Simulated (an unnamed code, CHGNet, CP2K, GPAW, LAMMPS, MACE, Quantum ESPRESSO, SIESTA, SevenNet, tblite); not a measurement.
**Other levels on liquid (K,Li)2CO3 at 900 K (96 atoms)**

Density of this cell: 1.94 g/cm³. The cell holds 96 atoms: 16 C, 48 O, 12 K and 20 Li. Cell: a = 11.031 Å, b = 11.031 Å, c = 11.031 Å, α = 90.0°, β = 90.0°, γ = 90.0°. 12 K+, 20 Li+, 16 CO3 2- placed at random, at 1.94 g/cm³; overlaps pushed apart, then 10 ps at 1300 K with harmonic planar carbonate ions with charges +1 on C and -1 on O; Joung-Cheatham ions (J. Phys. Chem. B 112, 9020 (2008)); charges of ions scaled by 0.8. Snapshot after 20 ps at 900 K and fixed volume.

Geometry: as in the input.

The reference, a calculation:

| Property | Result |
| --- | --- |
| method | Kohn-Sham DFT, PBE, PAW, plane waves (unnamed code); cutoff 420 eV, Γ point, fermi-dirac smearing of 0.05 eV; PAW set soft_2 |
| r.m.s. force component | 2.068 eV/Å |
| longest force | 11.07 eV/Å |
| pressure | 5.427 GPa |
| gap (highest filled to lowest empty level) | 1.996 eV |
| SCF cycles | 10 |
| time | 19 s on 4 threads of Arm Neoverse V1, shared host |
| CPU time | 73 s |

Q: Estimate the differences from the reference of each run.
- QE PBE, sssp-1.3.0-efficiency, 60/480 Ry (Quantum ESPRESSO 7.5; 4 MPI ranks)
- CHGNet 0.3.0 potential (CHGNet 0.3.0; 1 thread)
- MACE MPA-0 medium potential (MACE MPA-0 medium; 1 thread)
- SIESTA PBE, SZP, shift 0.01 Ry, mesh 500 Ry (SIESTA 5.4.2; 2 MPI ranks)
- SIESTA PBE, DZP, shift 0.01 Ry, mesh 150 Ry (SIESTA 5.4.2; 2 MPI ranks)
- CP2K PBE, DZVP-MOLOPT-SR, 800/50 Ry, TRS4 filter 1e-05, SCF 1e-06 (CP2K 2026.2; 2 threads)
- SevenNet l3i5 potential (SevenNet l3i5; 1 thread)
- CP2K PBE, DZVP-MOLOPT-SR, 800/50 Ry, OT DIIS (CP2K 2026.2; 2 threads)
- GPAW PBE, LCAO szp(dzp), h 0.18 Å (GPAW 26.7.0; 1 thread)
- CP2K PBE, DZVP-MOLOPT-SR, 280/50 Ry, OT DIIS (CP2K 2026.2; 2 threads)

Differences are against the plane-wave reference, forces as r.m.s. over components; share is that over the reference's r.m.s. force, slope the least-squares factor from reference forces to these. Total energies of different programs have different zeros and aren't compared.

```csv
run,"Δ force, r.m.s. (meV/Å)",share (%),slope,Δ pressure (GPa),Δ gap (eV),cores,CPU time,memory (GiB)
reference,-,-,-,-,-,4,73 s,1.6
"QE PBE, sssp-1.3.0-efficiency, 60/480 Ry",51.5,2.49,1.016,0.0226,-0.0048,4,-,-
CHGNet 0.3.0 potential,388,18.8,0.965,1.00,-,1,-,-
MACE MPA-0 medium potential,201,9.70,1.043,1.02,-,1,-,-
"SIESTA PBE, SZP, shift 0.01 Ry, mesh 500 Ry (coarse)",1909,92.3,1.514,7.46,-0.299,2,-,-
"SIESTA PBE, DZP, shift 0.01 Ry, mesh 150 Ry (coarse)",832,40.3,1.208,3.59,-0.235,2,-,-
"CP2K PBE, DZVP-MOLOPT-SR, 800/50 Ry, TRS4 filter 1e-05, SCF 1e-06",228,11.0,1.073,1.20,-,2,-,-
SevenNet l3i5 potential,186,8.99,1.022,0.879,-,1,-,-
"CP2K PBE, DZVP-MOLOPT-SR, 800/50 Ry, OT DIIS",180,8.72,1.059,1.16,-0.0589,2,-,-
"GPAW PBE, LCAO szp(dzp), h 0.18 Å (coarse)",1300,62.9,1.347,-,-0.326,1,-,-
"CP2K PBE, DZVP-MOLOPT-SR, 280/50 Ry, OT DIIS (coarse)",200,9.66,1.064,1.29,-0.0638,2,-,-
```

Rows marked coarse were listed beforehand as settings not expected to be converged; some can still land near the reference.

CPU time is summed over cores on a shared host, where runs went side by side, so it is rough.

PBE on plane waves or a grid with other potentials, cutoffs or grids, coarse settings apart, differs from the reference by 2.5 % (QE PBE, sssp-1.3.0-efficiency, 60/480 Ry) of the r.m.s. force; this holds the reference's own error, so differences of a few per cent don't tell which side is nearer the exact PBE result (QE's 60 Ry are 816 eV, against the reference's 420 eV). The PBE runs in local orbitals, coarse settings apart, differ by 8.7 % (CP2K PBE, DZVP-MOLOPT-SR, 800/50 Ry, OT DIIS) to 11 % (CP2K PBE, DZVP-MOLOPT-SR, 800/50 Ry, TRS4 filter 1e-05, SCF 1e-06); basis, grid and potentials can all enter. Machine-learned potentials differ by 9.0 % (SevenNet l3i5 potential) to 19 % (CHGNet 0.3.0 potential); they were trained on other programs' data. Runs with settings chosen to be coarse differ by 9.7 % (CP2K PBE, DZVP-MOLOPT-SR, 280/50 Ry, OT DIIS) to 92 % (SIESTA PBE, SZP, shift 0.01 Ry, mesh 500 Ry), their programs' other errors included. Machine-learned potentials mimic data converged in k, so the reference's own k-point error enters their differences. The network of bonds at the start is that of the classical potential that made the cell, and needn't be the one that DFT or experiment would give. The electronic-structure runs sample only Γ, in a cell whose shortest periodic width is 11 Å.

[Logs are printed without paths, hosts, clocks, repeated set-up lines and the standing remarks that a program may print on its own settings, such as how far it seeks lower states.]

[Hosts, paths, dates, database ids (printed as entryN), source tags and the programs' standing remarks are cut or masked in the printed files.]
